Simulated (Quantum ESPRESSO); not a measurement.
# Monolayer T-CdI2, strain +3 %: surface electronic structure, part 2 of 4

Aim: the bands that angle-resolved photoemission would see on monolayer T-CdI2, strain +3 %, and the vacuum level. Spin–orbit coupling is left out of the bands unless a step names it.

Quantum ESPRESSO 7.5; DFT, PBEsol, plane waves, ultrasoft GBRV pseudopotentials, scalar-relativistic.

So far, gap on the k-mesh (eV): step 2 (relaxation) 2.58.

## (3) Self-consistent run

The self-consistent run comes first.

File scf.in:

```
&control
  calculation = 'scf'
  prefix = 'pes'
  outdir = './tmp'
  pseudo_dir = './pp'
  tprnfor = .true.
/
&system
  ibrav = 0
  nat = 3
  ntyp = 2
  ecutwfc = 40.0
  ecutrho = 200.0
  occupations = 'smearing'
  nbnd = 21
  smearing = 'fd'
  degauss = 0.00147
/
&electrons
  conv_thr = 1.8e-08
  mixing_beta = 0.3
  electron_maxstep = 120
  mixing_mode = 'local-TF'
/
ATOMIC_SPECIES
I 126.9045 i_pbesol_v1.uspp.F.UPF
Cd 112.4140 cd_pbesol_v1.uspp.F.UPF
CELL_PARAMETERS angstrom
 4.371320190 0.000000000 0.000000000
 -2.185660090 3.785672570 0.000000000
 0.000000000 0.000000000 18.418527020
ATOMIC_POSITIONS crystal
I 0.333333330 0.666666670 0.588472100
Cd 0.000000000 0.000000000 0.500000000
I 0.666666670 0.333333330 0.411527900
K_POINTS automatic
6 6 1 0 0 0
```

Started as:

```bash
OMP_NUM_THREADS=1 mpirun -n 4 pw.x -nk 4 -in scf.in > scf.out
```

The log of the run:

```text
[banner, memory and clock lines left out]
Program PWSCF v.7.5 starts

          URL

     Message from routine setup:
     using ibrav=0 with symmetry is DISCOURAGED, use correct ibrav instead

     G-vector sticks info

     bravais-lattice index     =            0
     lattice parameter (alat)  =       8.2606  a.u.
     unit-cell volume          =    2056.8715 (a.u.)^3
     number of atoms/cell      =            3
     number of atomic types    =            2
     number of electrons       =        26.00
     number of Kohn-Sham states=           21
     kinetic-energy cutoff     =      40.0000  Ry
     charge density cutoff     =     200.0000  Ry
     scf convergence threshold =      1.8E-08
     mixing beta               =       0.3000
     number of iterations used =            8  local-TF  mixing
     Exchange-correlation= SLA  PW   PSX  PSC
                           (   1   4  10   8   0   0   0)

     celldm(1)=   8.260598  celldm(2)=   0.000000  celldm(3)=   0.000000
     celldm(4)=   0.000000  celldm(5)=   0.000000  celldm(6)=   0.000000

     crystal axes: (cart. coord. in units of alat)
               a(1) = (   1.000000   0.000000   0.000000 )
               a(2) = (  -0.500000   0.866025   0.000000 )
               a(3) = (   0.000000   0.000000   4.213493 )

     reciprocal axes: (cart. coord. in units 2 pi/alat)
               b(1) = (  1.000000  0.577351 -0.000000 )
               b(2) = (  0.000000  1.154701  0.000000 )
               b(3) = (  0.000000 -0.000000  0.237333 )

     PseudoPot. # 1 for I  read from file:
     ./pp/i_pbesol_v1.uspp.F.UPF
     Pseudo is Ultrasoft + core correction, Zval =  7.0
     Generated by new atomic code, or converted to UPF format
     Using radial grid of  893 points,  6 beta functions with:
                l(1) =   0
                l(2) =   0
                l(3) =   1
                l(4) =   1
                l(5) =   2
                l(6) =   2
     Q(r) pseudized with  8 coefficients,  rinner =    1.500   1.500   1.500
                                                       1.500   1.500

     PseudoPot. # 2 for Cd read from file:
     ./pp/cd_pbesol_v1.uspp.F.UPF
     Pseudo is Ultrasoft + core correction, Zval = 12.0
     Generated by new atomic code, or converted to UPF format
     Using radial grid of  889 points,  6 beta functions with:
                l(1) =   0
                l(2) =   0
                l(3) =   1
                l(4) =   1
                l(5) =   2
                l(6) =   2
     Q(r) pseudized with  6 coefficients,  rinner =    1.000   1.000   1.000
                                                       1.000   1.000

     atomic species   valence    mass     pseudopotential
     I                 7.00   126.90450     I ( 1.00)
     Cd               12.00   112.41400     Cd( 1.00)

     12 Sym. Ops., with inversion, found

   Cartesian axes

     site n.     atom                  positions (alat units)
         1        I      tau(   1) = (  -0.0000000   0.5773500   2.4795231  )
         2        Cd     tau(   2) = (   0.0000000   0.0000000   2.1067465  )
         3        I      tau(   3) = (   0.5000000   0.2886750   1.7339699  )

     number of k points=     7  Fermi-Dirac smearing, width (Ry)=  0.0015
                       cart. coord. in units 2pi/alat
        k(    1) = (   0.0000000   0.0000000   0.0000000), wk =   0.0555556
        k(    2) = (   0.0000000   0.1924502   0.0000000), wk =   0.3333333
        k(    3) = (   0.0000000   0.3849004   0.0000000), wk =   0.3333333
        k(    4) = (   0.0000000  -0.5773505   0.0000000), wk =   0.1666667
        k(    5) = (   0.1666667   0.2886753   0.0000000), wk =   0.3333333
        k(    6) = (   0.1666667   0.4811254   0.0000000), wk =   0.6666667
        k(    7) = (   0.3333333   0.5773505   0.0000000), wk =   0.1111111

     Dense  grid:    98311 G-vectors     FFT dimensions: (  40,  40, 160)

     Smooth grid:    70329 G-vectors     FFT dimensions: (  36,  36, 144)

     Check: negative core charge=   -0.000002

     Initial potential from superposition of free atoms

     starting charge      25.4998, renormalised to      26.0000

     negative rho (up, down):  2.147E-02 0.000E+00
     Starting wfcs are   17 randomized atomic wfcs +    4 random wfcs

     per-process dynamical memory:    69.8 Mb

     Self-consistent Calculation

     iteration #  1     ecut=    40.00 Ry     beta= 0.30
     Davidson diagonalization with overlap
     ethr =  1.00E-02,  avg # of iterations =  9.4

     Threshold (ethr) on eigenvalues was too large:
     Diagonalizing with lowered threshold

     Davidson diagonalization with overlap
     ethr =  1.00E-04,  avg # of iterations =  7.3

     negative rho (up, down):  2.092E-02 0.000E+00

     total energy              =    -244.86404527 Ry
     estimated scf accuracy    <       0.02848770 Ry

     iteration #  2     ecut=    40.00 Ry     beta= 0.30
     Davidson diagonalization with overlap
     ethr =  1.10E-04,  avg # of iterations =  1.0

     negative rho (up, down):  2.016E-02 0.000E+00

     total energy              =    -244.85615210 Ry
     estimated scf accuracy    <       0.01800891 Ry

     iteration #  3     ecut=    40.00 Ry     beta= 0.30
     Davidson diagonalization with overlap
     ethr =  6.93E-05,  avg # of iterations =  2.0

     negative rho (up, down):  2.067E-02 0.000E+00

     total energy              =    -244.85909161 Ry
     estimated scf accuracy    <       0.00047995 Ry

     iteration #  4     ecut=    40.00 Ry     beta= 0.30
     Davidson diagonalization with overlap
     ethr =  1.85E-06,  avg # of iterations =  7.1

     negative rho (up, down):  2.130E-02 0.000E+00

     total energy              =    -244.85909544 Ry
     estimated scf accuracy    <       0.00017002 Ry

     iteration #  5     ecut=    40.00 Ry     beta= 0.30
     Davidson diagonalization with overlap
     ethr =  6.54E-07,  avg # of iterations =  2.0

     negative rho (up, down):  2.123E-02 0.000E+00

     total energy              =    -244.85911520 Ry
     estimated scf accuracy    <       0.00002907 Ry

     iteration #  6     ecut=    40.00 Ry     beta= 0.30
     Davidson diagonalization with overlap
     ethr =  1.12E-07,  avg # of iterations =  2.6

     negative rho (up, down):  2.098E-02 0.000E+00

     total energy              =    -244.85911777 Ry
     estimated scf accuracy    <       0.00001627 Ry

     iteration #  7     ecut=    40.00 Ry     beta= 0.30
     Davidson diagonalization with overlap
     ethr =  6.26E-08,  avg # of iterations =  2.3

     negative rho (up, down):  2.101E-02 0.000E+00

     total energy              =    -244.85912059 Ry
     estimated scf accuracy    <       0.00000576 Ry

     iteration #  8     ecut=    40.00 Ry     beta= 0.30
     Davidson diagonalization with overlap
     ethr =  2.21E-08,  avg # of iterations =  3.1

     negative rho (up, down):  2.135E-02 0.000E+00

     total energy              =    -244.85911880 Ry
     estimated scf accuracy    <       0.00000492 Ry

     iteration #  9     ecut=    40.00 Ry     beta= 0.30
     Davidson diagonalization with overlap
     ethr =  1.89E-08,  avg # of iterations =  2.0

     negative rho (up, down):  2.125E-02 0.000E+00

     total energy              =    -244.85911944 Ry
     estimated scf accuracy    <       0.00000045 Ry

     iteration # 10     ecut=    40.00 Ry     beta= 0.30
     Davidson diagonalization with overlap
     ethr =  1.74E-09,  avg # of iterations =  3.9

     negative rho (up, down):  2.126E-02 0.000E+00

     total energy              =    -244.85911949 Ry
     estimated scf accuracy    <       0.00000023 Ry

     iteration # 11     ecut=    40.00 Ry     beta= 0.30
     Davidson diagonalization with overlap
     ethr =  8.80E-10,  avg # of iterations =  2.0

     negative rho (up, down):  2.126E-02 0.000E+00

     total energy              =    -244.85911952 Ry
     estimated scf accuracy    <       0.00000002 Ry

     iteration # 12     ecut=    40.00 Ry     beta= 0.30
     Davidson diagonalization with overlap
     ethr =  8.74E-11,  avg # of iterations =  4.0

     negative rho (up, down):  2.125E-02 0.000E+00

     End of self-consistent calculation

          k = 0.0000 0.0000 0.0000 (  8801 PWs)   bands (ev):

   -14.7027 -14.1311 -10.2475 -10.2475 -10.1105 -10.0422 -10.0422  -5.8771
    -3.4017  -3.2336  -3.2336  -2.9509  -2.9509  -0.1510   1.4286   2.9484
     3.1656   3.1656   3.1895   4.0177   5.1433

          k = 0.0000 0.1925 0.0000 (  8797 PWs)   bands (ev):

   -14.5898 -14.1184 -10.2300 -10.1815 -10.0892 -10.0480 -10.0380  -5.9283
    -4.1306  -3.5916  -3.4972  -3.3051  -2.9034   0.3446   2.0813   2.8241
     3.3280   3.4661   3.5978   4.4989   4.7976

          k = 0.0000 0.3849 0.0000 (  8770 PWs)   bands (ev):

   -14.3352 -14.1019 -10.2097 -10.1143 -10.0391 -10.0120  -9.9815  -6.2926
    -5.1589  -4.0918  -4.0876  -3.1743  -2.9633   0.0069   2.3158   3.5050
     3.9874   4.0995   4.3470   4.6286   5.1023

          k = 0.0000-0.5774 0.0000 (  8798 PWs)   bands (ev):

   -14.1499 -14.1392 -10.2071 -10.1247 -10.0233  -9.9900  -9.8828  -6.5953
    -5.5687  -4.2970  -4.1389  -3.1437  -3.0076  -0.3278   2.2686   3.6493
     3.8261   4.1437   5.3587   5.3614   5.6229

          k = 0.1667 0.2887 0.0000 (  8792 PWs)   bands (ev):

   -14.4055 -14.1025 -10.2018 -10.1015 -10.0651 -10.0295 -10.0204  -6.1352
    -4.7316  -4.4947  -3.6142  -3.3357  -3.0768   0.4380   2.8760   3.0179
     3.5580   3.9729   4.2305   4.6403   4.8732

          k = 0.1667 0.4811 0.0000 (  8768 PWs)   bands (ev):

   -14.1891 -14.1016 -10.1650 -10.0973 -10.0310 -10.0028  -9.9370  -6.4913
    -5.3336  -4.7086  -4.1845  -3.3446  -3.0703   0.1898   3.0436   3.5430
     4.0086   4.2381   4.8136   5.3987   5.5896

          k = 0.3333 0.5774 0.0000 (  8784 PWs)   bands (ev):

   -14.1075 -14.1075 -10.0771 -10.0771 -10.0171 -10.0010 -10.0010  -6.5320
    -5.1063  -5.1063  -4.6749  -3.2500  -3.2500   0.4148   3.5928   3.5928
     4.7075   4.8030   5.3622   5.3622   5.4083

     the Fermi energy is    -1.9492 ev

!    total energy              =    -244.85911955 Ry
     estimated scf accuracy    <          4.3E-09 Ry
     smearing contrib. (-TS)   =       0.00000000 Ry
     internal energy E=F+TS    =    -244.85911955 Ry

     The total energy is F=E-TS. E is the sum of the following terms:
     one-electron contribution =    -506.58756770 Ry
     hartree contribution      =     263.42886379 Ry
     xc contribution           =    -134.77759355 Ry
     ewald contribution        =     133.07717792 Ry

     convergence has been achieved in  12 iterations

     negative rho (up, down):  2.125E-02 0.000E+00

     Forces acting on atoms (cartesian axes, Ry/au):

     atom    1 type  1   force =     0.00000000   -0.00000000    0.00178541
     atom    2 type  2   force =     0.00000000   -0.00000000    0.00000000
     atom    3 type  1   force =     0.00000000    0.00000000   -0.00178541

     Total force =     0.002525     Total SCF correction =     0.000068

     XML data file, charge density, pseudopotentials, collected wavefunctions

                                        0.00s GPU  (     123 calls)
```

Run time: 25 s. Hardware: 4 MPI ranks of Intel Xeon at 2.70GHz, shared host.

Numbers from this step:

* free energy: -3331.4780 eV

## (4) Planar potential and vacuum level

pp.x writes the bare plus Hartree potential and average.x takes its planar mean, whose flat part in the vacuum is the vacuum level.

File pp.in:

```
&inputpp
  prefix = 'pes'
  outdir = './tmp'
  filplot = 'v.dat'
  plot_num = 11
/
```

File average.in:

```
1
v.dat
1.0
400
3
3.779
```

Started as:

```bash
OMP_NUM_THREADS=1 pp.x -in pp.in > pp.out
OMP_NUM_THREADS=1 average.x < average.in > average.out
```

The log of the run:

```text
[banner, memory and clock lines left out]
Program POST-PROC v.7.5 starts

          URL

     ./tmp/pes.save/

     IMPORTANT: XC functional enforced from input :
     Exchange-correlation= PBESOL
                           (   1   4  10   8   0   0   0)
     Any further DFT definition will be discarded
     Please, verify this is what you really want

     G-vector sticks info

     Check: negative core charge=   -0.000002

     negative rho (up, down):  2.125E-02 0.000E+00

     Calling punch_plot, plot_num =  11
     Writing data to file  v.dat
     Message from routine chdens:
     namelist plot not found or invalid, exiting
```

The job ended after 4.2 s (1 MPI rank).

This step gave:

* ionisation potential, upper face: 6.523 eV
* upper vacuum level less the lowest empty level (Kohn–Sham affinity): 3.948 eV
* ionisation potential, lower face: 6.523 eV

From the valence-band maximum. The planar mean, electrostatic potential by z:

z (Å), planar mean, electrostatic potential (eV) and a bar from the least value:
```
      0.0       6.52 ##############################
      0.5       6.52 ##############################
      1.0       6.52 ##############################
      1.5       6.52 ##############################
      2.0       6.52 ##############################
      2.5       6.52 ##############################
      3.0       6.52 ##############################
      3.5       6.52 ##############################
      4.0       6.52 ##############################
      4.5       6.52 ##############################
      5.0       6.50 ##############################
      5.5       6.42 ##############################
      6.0       6.07 #############################
      6.5       4.52 ##########################
      7.0      -2.09 #############
      7.5      -8.87 
      8.0      -6.07 #####
      8.5      -1.50 ##############
      9.0      -2.97 ############
      9.5      -2.69 ############
     10.0      -1.72 ##############
     10.5      -7.08 ###
     11.0      -8.32 #
     11.5      -0.63 ################
     12.0       4.95 ###########################
     12.5       6.16 #############################
     13.0       6.44 ##############################
     13.5       6.50 ##############################
     14.0       6.52 ##############################
     14.5       6.52 ##############################
     15.0       6.52 ##############################
     15.5       6.52 ##############################
     16.0       6.52 ##############################
     16.5       6.52 ##############################
     17.0       6.52 ##############################
     17.5       6.52 ##############################
     18.0       6.52 ##############################
```

(Continued in part 3 of 4.)

[Logs are printed without paths, hosts, clocks, repeated set-up lines and the standing remarks that a program may print on its own settings, such as how far it seeks lower states.]

[Hosts, paths, dates, database ids (printed as entryN), source tags and the programs' standing remarks are cut or masked in the printed files.]

[Maps of the electrostatic potential energy from the unnamed code leave out the sawtooth potential of an applied field or a dipole correction, so their vacuum need not be flat; work functions include it.]
